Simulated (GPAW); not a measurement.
PbF2 (Fluorocronite), treated twice.

The database entry behind the starting cell differs from later determinations by our own check (0.1 to 0.3 % short, probably kX units), so it need not match the best structure at ambient conditions.

```xyz
3
Lattice="0.0000 2.9637 2.9637 2.9637 0.0000 2.9637 2.9637 2.9637 0.0000" Properties=species:S:1:pos:R:3 pbc="T T T"
Pb    0.0000    0.0000    0.0000
F     1.4818    1.4818    1.4818
F     4.4455    4.4455    4.4455
```

The cell and positions come from the Crystallography Open Database and are kept as given unless a step says otherwise. This is not the form that PbF2 usually takes at ambient conditions. Spin-orbit coupling is left out unless a run names it.

The first (GPAW, G0W0 on PBE, PAW, 4×4×4 mesh, 155 bands, screening to 120 eV, Godby-Needs plasmon pole) moved the gap on the mesh from 4.35 eV to 6.04 eV.

Q: What gap does the second give (GPAW, one-shot HSE06 on PBE, PAW, 4×4×4 mesh, static)?

5.70 eV, that is −0.34 eV from the first. A hybrid holds a fixed share of exchange, and no screening is computed.

The 4×4×4 mesh is coarse for this cell, which bears on the long-range parts of exchange and screening.

Measured cost of this study's runs, whether or not they are used above (GPAW, PbF2, 3 atoms, cutoff 600 eV), all on 4 MPI ranks of Arm Neoverse V2, shared host:

| run | level | k-mesh | bands | screening cutoff | frequencies | wall time |
| --- | --- | --- | --- | --- | --- | --- |
| SCF | PBE | 8×8×8 | – | – | – | 6.8 s |
| states at fixed density | PBE | 4×4×4 | 344 | – | – | 13 s |
| G0W0 | PBE | 4×4×4 | 155 | 120 eV | plasmon pole | 49 s |
| hybrid levels | HSE06 on PBE | 4×4×4 | – | – | – | 3.2 s |

Each time is that of one step. Some steps read the files of earlier runs, which need not all be listed here.

[Paths, hosts, dates, memory and timing lines, banners, echoed tables and standing remarks are left out of the program output.]

[Logs are printed without paths, hosts, clocks, repeated set-up lines and the standing remarks that a program may print on its own settings, such as how far it seeks lower states.]

[Runs of the session that timed out or met a known fault of the program may be left out.]

[Hosts, paths, dates, database ids (printed as entryN), source tags and the programs' standing remarks are cut or masked in the printed files.]
